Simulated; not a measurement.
# Si_Al in AlN (P6_3mc), charge +1, part 2 of 2

Aim: the structure, spin and electronic states of Si_Al in AlN (P6_3mc) with charge +1. The model is a cell of 72 host atoms with 1 Al taken out and 1 Si put in.

Plane-wave PAW DFT, r2SCAN; relaxation and single points of a defect supercell at fixed charge in a uniform background.

So far: Starting point; Relaxation, r2SCAN.

## 2. Relaxation, r2SCAN (continued)

Level of this step: plane-wave PAW DFT, r2SCAN; relaxation of all atoms of a defect supercell at fixed charge in a uniform background; PAW set soft_1.

Relaxation path:

```csv
step,energy less that of the first step (eV),largest force component (eV/Å)
1,0.0000,3.2024
2,-1.9892,1.8257
3,-2.8102,0.2706
4,-2.8187,0.0341
5,-2.8195,0.0067
```

The atoms that moved most (Å, from the sites as typed, ahead of the random displacement, the mean shift of all atoms taken out):

```csv
atom,dx,dy,dz,length
N35,-0.093,0.054,0.031,0.112
N43,-0.003,-0.105,0.031,0.109
N11,0.089,0.055,0.031,0.109
N40,0.003,-0.002,-0.109,0.109
N39,-0.010,0.006,-0.018,0.021
Al41,0.000,-0.013,-0.016,0.021
Al9,0.012,0.006,-0.016,0.021
Al33,-0.011,0.006,-0.016,0.020
```

The largest force component ends at 0.0067 eV/Å, within the tolerance of 0.02 eV/Å. The energy fell by 2.82 eV, counted from the randomly displaced start.

Neighbours of Si34 at the end:

```csv
atom,distance (Å)
N35,1.780
N40,1.781
N11,1.782
N43,1.782
Al13,3.063
Al45,3.063
Al37,3.064
Al41,3.082
Al9,3.082
Al33,3.082
N36,3.102
Al10,3.112
Al26,3.112
Al42,3.112
Al58,3.113
Al66,3.113
```

## 3. Single point

The relaxed structure is kept and the sampling changed to a 2×2×2 shifted mesh. This run also reports how far each state near the gap is spread.

The sampling is now a 2×2×2 shifted mesh.

qp1.point/input.yaml

```yaml
crystal:
  checkpoint: "../qp1.relax.run"
  host: checkpoint
total_charge: 1
basis:
  ecutwfc: 500
  xc_grid: 2
hamiltonian:
  xc: r2scan
  pseudopotentials: { kind: paw, paw: { folder: soft_1 } }
kpoints:
  mp_grid: { grid: [2, 2, 2], shift: [0.5, 0.5, 0.5] }
scf:
  occupations: { method: fermi_dirac, width: 0.01 }
  max_iter: 60
output:
  forces: true
  eigenvalues: true
  charged_corrections:
    epsilon: [4.49, 4.49, 4.72]
    static_epsilon: [8.15, 8.15, 9.65]
    defect_position: [0.444444, 0.555556, 0.499602]
  eigenstates: { localisation: true }
  populations: true
  band_densities: [{ bands: [v1, v1] }, { bands: [c1, c1] }]
  write_density: true
  write_potential: true
  volumetric_format: npy
  elf: true
checkpoint:
  read: "../qp1.relax.run"
  write: "../qp1.point.run"
  compress: false
  write_wavefunctions: false
  write_every: 100000
```

On the command line:

```sh
$ dft run input.yaml --threads 4 --pin off --max-ram 7536MiB --backend cpu --events-out ev --progress --plain --runs-dir out
```

Numbers of over 12 decimals in the logs are rounded to 6 here.

The log of the run:

```text
[...]
crystal.checkpoint: the structure is that of <dir>, a `relax` run, at its step 5: its result, under r2scan at a charge of 1 e; 72 atoms read, 0 with a starting moment; crystal.structure_sha256 for this input is
[...]
Crystal: 72 atoms, lattice volume = 748.907 Å³
Basis set: ecut = 500 eV, 18913 PW (Γ), exchange–correlation on 144×144×150 points (8 copies of the dense FFT grid, shifted against one another)
Bands: 216, of which v1, the nominal top of the filled ones, is band 144 counted from 1 (143 counted from 0)
Symmetry: 1 space group operations
[...]
k-points: 4 of 8 (time reversal used)
[...]
SCF iter   6: F=-33532.779044 eV  HF=-33532.779044 eV  |F-HF|=1.36e-8  |Δ(HF+E_count)|=   1.01e-7  Δρ=2.55e-6  dr2=3.49e-8  dr2_τ=4.31e-9  ethr=3.47e-11  ⟨swp⟩=11.0  Hψ=5371  notcnv=0
SCF 1 converged in 6 iterations: F = -33532.779044 eV  dr2 = 3.49e-8
[...]
SCF converged after 6 iterations
Free energy (F): -33532.779044 eV
[...]
Internal energy: -33532.779044 eV  (E = F + TS)
E sigma→0 (E₀):  -33532.779044 eV
Fermi energy:    9.582308 eV
[...]
--- Forces (eV/Å), atoms counted from 1 ---
  atom   1  Al     0.02911136    -0.01374056    -0.01907614
  atom   2  Al    -0.03171766     0.01885550    -0.02534389
  [... 6 atoms left out ...]
  atom   9  Al     0.03176315    -0.01526946    -0.02183435
  [... 1 atom left out ...]
  atom  11  N      0.05614686    -0.03104567     0.02928506
  [... 1 atom left out ...]
  atom  13  Al     0.02018136    -0.02101307    -0.02309937
  [... 20 atoms left out ...]
  atom  34  Si    -0.02798360     0.01680572    -0.01590736
  atom  35  N      0.00813833    -0.00400692     0.01818290
  [... 1 atom left out ...]
  atom  37  Al     0.03351287    -0.02031710    -0.02351281
  [... 2 atoms left out ...]
  atom  40  N     -0.03654521     0.02177398    -0.01410223
  atom  41  Al     0.02823951    -0.01803975    -0.02255249
  [... 1 atom left out ...]
  atom  43  N      0.05076344    -0.03412288     0.02885024
  [... 1 atom left out ...]
  atom  45  Al     0.02559600    -0.00873450    -0.02134512
  [... 27 atoms left out ...]
  max |Σ_I F_I| component: 2.98e-2 eV/Å
[...]
F Makov-Payne    = n/a  (the rows are of the electrons' constant alone; dft place-levels tells what screens the charge)
[...]
--- Band table (eV) ---
[...]
[... further k-points left out ...]
--- Löwdin populations: 72 sites ---
  site symbol       q [e]
     0     Al      1.8565
     1     Al      1.8568
  [... 6 atoms left out ...]
     8     Al      1.8584
  [... 1 atom left out ...]
    10      N      5.9878
  [... 1 atom left out ...]
    12     Al      1.8570
  [... 20 atoms left out ...]
    33     Si      2.6105
    34      N      5.9876
  [... 1 atom left out ...]
    36     Al      1.8571
  [... 2 atoms left out ...]
    39      N      5.9961
    40     Al      1.8584
  [... 1 atom left out ...]
    42      N      5.9878
  [... 1 atom left out ...]
    44     Al      1.8570
  [... 27 atoms left out ...]
  spilling = 0.008464 (of n_electrons = 288.000000)
--- Band densities, each state counted as filled ---
  window                                       electrons  max residual (eV)  cut levels
  bands: [v1, v1]                               2.000000             3.1e-9           0
  bands: [c1, c1]                               2.000000             2.4e-4           0
```

The job ended after 84 s (4 threads of Arm Neoverse V1, shared host; peak memory 3.9 GiB).

In the SCF lines HF is the Harris–Foulkes energy and dr2 the Hartree energy of the density residual, in eV; the loop may stop once dr2 is under the threshold and the program's other checks hold. Hψ counts applications of the Hamiltonian.

Under r2SCAN at a 2×2×2 shifted mesh the largest force component on this structure is 0.06 eV/Å.

States next to the filling edge at the first k-point, on the run's own zero (eigenstates.tsv). The participation number counts the atoms that a state is spread over, of 72; bands count from 0.

```csv
spin,band,energy (eV),occupation,participation,largest share on,share
both,138,6.376,2.00,39.0,N55,0.05
both,139,6.397,2.00,38.1,N39,0.06
both,140,6.532,2.00,40.5,N36,0.06
both,141,6.583,2.00,39.7,N23,0.05
both,142,6.626,2.00,36.7,N52,0.05
both,143,6.728,2.00,41.5,N51,0.04
both,144,12.786,0.00,60.7,Si34,0.04
both,145,12.845,0.00,62.1,Si34,0.04
both,146,12.986,0.00,63.7,Si34,0.03
both,147,13.107,0.00,62.5,Si34,0.04
both,148,13.144,0.00,65.2,Al10,0.02
```

Under r2SCAN at the first k-point of a 2×2×2 shifted mesh, the highest filled state is spread over 42 of 72 atoms, and the lowest empty one, 6.06 eV above it, is spread over 61 of 72 atoms.

Löwdin populations of the atoms near the centre, and their excess over far atoms of the same element, which can also hold differences between inequivalent host sites (the log counts sites from 0):

```csv
atom,distance from the centre (Å),electrons,excess
Si34,0.01,2.610,-
N11,1.78,5.988,-0.073
N35,1.78,5.988,-0.073
N43,1.78,5.988,-0.073
N40,1.79,5.996,-0.064
Al13,3.07,1.857,-0.001
Al9,3.07,1.858,0.001
Al45,3.07,1.857,-0.001
```

Smooth density of the highest filled band in the ac plane at fractional y = 0.556, through the centre, with atoms of Al and N and Si within 0.45 Å of it.

Ten steps, logarithmic in the rise over the least value, from '0' (0.01 × 1e-2 Å⁻³) to '9' (4.51 × 1e-2 Å⁻³), each cell a mean:
```
21001333320001333210002343
10001233210001232210012333
21000233210001122100002343
10000012210000111100000233
12443100000000000124432011
35786410012332100257874201
36997420125664200358985211
26896310135664200257975200
36897310024664100258985200
24665300013442000146763100
12332101101210000023321121
21000122210001122100002333
21000122210000122100002333
10000122211111121100001232
20000022211001122100001333
10010011110000011001100232
12443200012221000134432011
35776420135654201357864201
36897410136875310258985311
25897310136875300258975200
25897410135775200258974200
14665300024553100146653000
11332101101221011013321122
21000223220001222210002343
```
Columns run along a (9.3 Å), rows up along c (10.0 Å). Atoms in or near the plane, at fractional coordinates: Al at (0.11, 0.50), N at (0.11, 0.19), Al at (0.11, 0.00), N at (0.11, 0.69), Si at (0.44, 0.50), N at (0.44, 0.19), Al at (0.44, 0.00), N at (0.44, 0.68), Al at (0.78, 0.50), N at (0.78, 0.19), Al at (0.78, 0.00), N at (0.78, 0.69).

Smooth density of the lowest empty band in the ac plane at fractional y = 0.556, through the centre, with atoms of Al and N and Si within 0.45 Å of it.

Ten steps, logarithmic in the rise over the least value, from '_' (0.02 × 1e-2 Å⁻³) to '@' (3.08 × 1e-2 Å⁻³), each cell a mean:
```
..::......::::::::::::::............::......::::..__
..------::....____::==++++--..____..::------::..____
::--==----::::--==++******++--....::----==----::::::
----------==++++************++====------------======
==::....--==**####**++++++++++++++==--::..::--==++==
--::====--==******++----====++++++==::--==--::======
::++####**--==++==--##%%##++--====::==**####==::----
--**%%%%##--::::..==%%@@@@**::::--..==##%%##==..----
--==****++::--------**%%##++::----::::++**++----====
==--::::----==++++++==--========----::::::::--======
====::::--==++**######++******==------::..--==++====
----::::::==++++**####******++--::::::::..::======--
--------::::======++########==--==::..::::------::::
--++++++==..::--::++%%@@@@##==::--::::==++++==--....
==++**++==::..--==**%%%%%%##==....::--++++++==--::::
==========----==++****####**==------==============--
----::::::--==++++++==============----::::::--======
::::==++--::======----====::::----::::==++==----====
::**%%%%**--::--::--##%%##++..::::..==##%%##==::--::
::**%%%%**--..::..--##%%##++..::::..==##%%##==..::::
::--++++==::::--::..==++==--::----::::==++==::::----
--::::::::--========----------====----::::::--======
==--::::--======++++==::--====--======--::--========
----....::==========--....----::::----::..::--==----
```
Columns run along a (9.3 Å), rows up along c (10.0 Å). Atoms in or near the plane, at fractional coordinates: Al at (0.11, 0.50), N at (0.11, 0.19), Al at (0.11, 0.00), N at (0.11, 0.69), Si at (0.44, 0.50), N at (0.44, 0.19), Al at (0.44, 0.00), N at (0.44, 0.68), Al at (0.78, 0.50), N at (0.78, 0.19), Al at (0.78, 0.00), N at (0.78, 0.69).

ELF in the ac plane at fractional y = 0.556, through the centre, with atoms of Al and N and Si within 0.45 Å of it. It is the smooth field of the valence electrons, not physical close to the nuclei.

Values, 13 rows by 16 columns, each cell a mean:
```
0.61 0.08 0.12 0.64 0.74 0.70 0.22 0.05 0.48 0.74 0.73 0.42 0.04 0.28 0.72 0.74
0.32 0.10 0.11 0.36 0.55 0.45 0.16 0.08 0.29 0.53 0.50 0.23 0.08 0.17 0.44 0.54
0.33 0.46 0.46 0.31 0.16 0.22 0.33 0.36 0.29 0.18 0.20 0.39 0.47 0.43 0.24 0.15
0.79 0.59 0.64 0.76 0.24 0.62 0.75 0.59 0.80 0.37 0.45 0.80 0.49 0.76 0.60 0.25
0.67 0.70 0.72 0.63 0.16 0.50 0.71 0.56 0.72 0.27 0.32 0.75 0.65 0.76 0.45 0.17
0.25 0.45 0.44 0.24 0.17 0.25 0.52 0.62 0.40 0.19 0.18 0.33 0.48 0.38 0.20 0.17
0.50 0.06 0.07 0.56 0.69 0.67 0.34 0.27 0.52 0.69 0.68 0.30 0.06 0.17 0.66 0.69
0.52 0.12 0.13 0.54 0.68 0.61 0.34 0.19 0.49 0.66 0.66 0.35 0.06 0.28 0.63 0.68
0.18 0.18 0.18 0.19 0.31 0.22 0.15 0.16 0.17 0.29 0.26 0.17 0.19 0.17 0.24 0.30
0.64 0.71 0.72 0.62 0.17 0.49 0.71 0.69 0.68 0.27 0.34 0.72 0.69 0.72 0.45 0.18
0.76 0.51 0.56 0.74 0.23 0.63 0.68 0.40 0.78 0.38 0.43 0.77 0.37 0.73 0.58 0.24
0.46 0.79 0.78 0.43 0.10 0.32 0.73 0.81 0.59 0.16 0.19 0.62 0.81 0.69 0.26 0.10
0.28 0.11 0.10 0.30 0.44 0.36 0.11 0.13 0.20 0.43 0.42 0.17 0.13 0.12 0.40 0.46
```
Columns run along a (9.3 Å), rows up along c (10.0 Å). Atoms in or near the plane, at fractional coordinates: Al at (0.11, 0.50), N at (0.11, 0.19), Al at (0.11, 0.00), N at (0.11, 0.69), Si at (0.44, 0.50), N at (0.44, 0.19), Al at (0.44, 0.00), N at (0.44, 0.68), Al at (0.78, 0.50), N at (0.78, 0.19), Al at (0.78, 0.00), N at (0.78, 0.69).

From the caveats of place-levels on the r2SCAN run of this state at a 2×2×2 shifted mesh, each cut to its opening words:

- charge +1: it parts from the run at its places by a charge that spreads by about 3.1 Å along one vector (1.4 Å or more is wide), by its potential at epsilon [4.49, 4.49, [...]

## 4. What came out

| Property | Result |
| --- | --- |
| charge | +1 |
| total moment | none, the run has no spin polarisation |
| energy gained in the first finished relaxation of this state as set up | 2.82 eV, from the randomly displaced start |
| largest displacement from the ideal sites | 0.11 Å |
| neighbours of Si34 | N 1.78, N 1.78, N 1.78, N 1.78, Al 3.06, Al 3.06, Al 3.06, Al 3.08, Al 3.08, Al 3.08, N 3.10, Al 3.11, Al 3.11, Al 3.11 Å |
| move of Si34 off its site | 0.01 Å |
| highest filled state at the first k-point | spread over 42 of 72 atoms |
| lowest empty state at the first k-point | 6.06 eV above it, spread over 61 of 72 atoms |

What this shows: At charge +1 the cell relaxes by 2.82 eV from its start (a figure that depends in part on that start) in its first finished relaxation; after the last one (r2SCAN) atoms stand up to 0.11 Å from the ideal sites; at the first k-point the highest filled state is spread over 42 of 72 atoms and the lowest empty one lies 6.06 eV above it. place-levels (r2SCAN) holds charge +1 at 0 μB, and puts (+1/0) at 5.05 eV (no change of the lowest state) above the valence top, with a gap of 4.88 eV. The energy fell by 2.819 eV from the randomly displaced start; against the sites as typed, N35 ends farthest off, by 0.11 Å, once the mean shift is taken out. Against a neutral run at the same places, place-levels reads the difference in charge as wide (3.13 Å where it is widest against the cell, wide from 1.40 Å); the carrier so read can be that of either run. What this leaves open: r2SCAN makes the gap too small and tends to spread out bound carriers.

[Logs are printed without paths, hosts, clocks, repeated set-up lines and the standing remarks that a program may print on its own settings, such as how far it seeks lower states.]

[Hosts, paths, dates, database ids (printed as entryN), source tags and the programs' standing remarks are cut or masked in the printed files.]

[A defect's name tells the site on which it was built; relaxed atoms can leave that site.]

[For some hosts the program warned that the k-mesh of the response run may be too coarse for force constants and the static dielectric constant; such warnings are not shown here.]
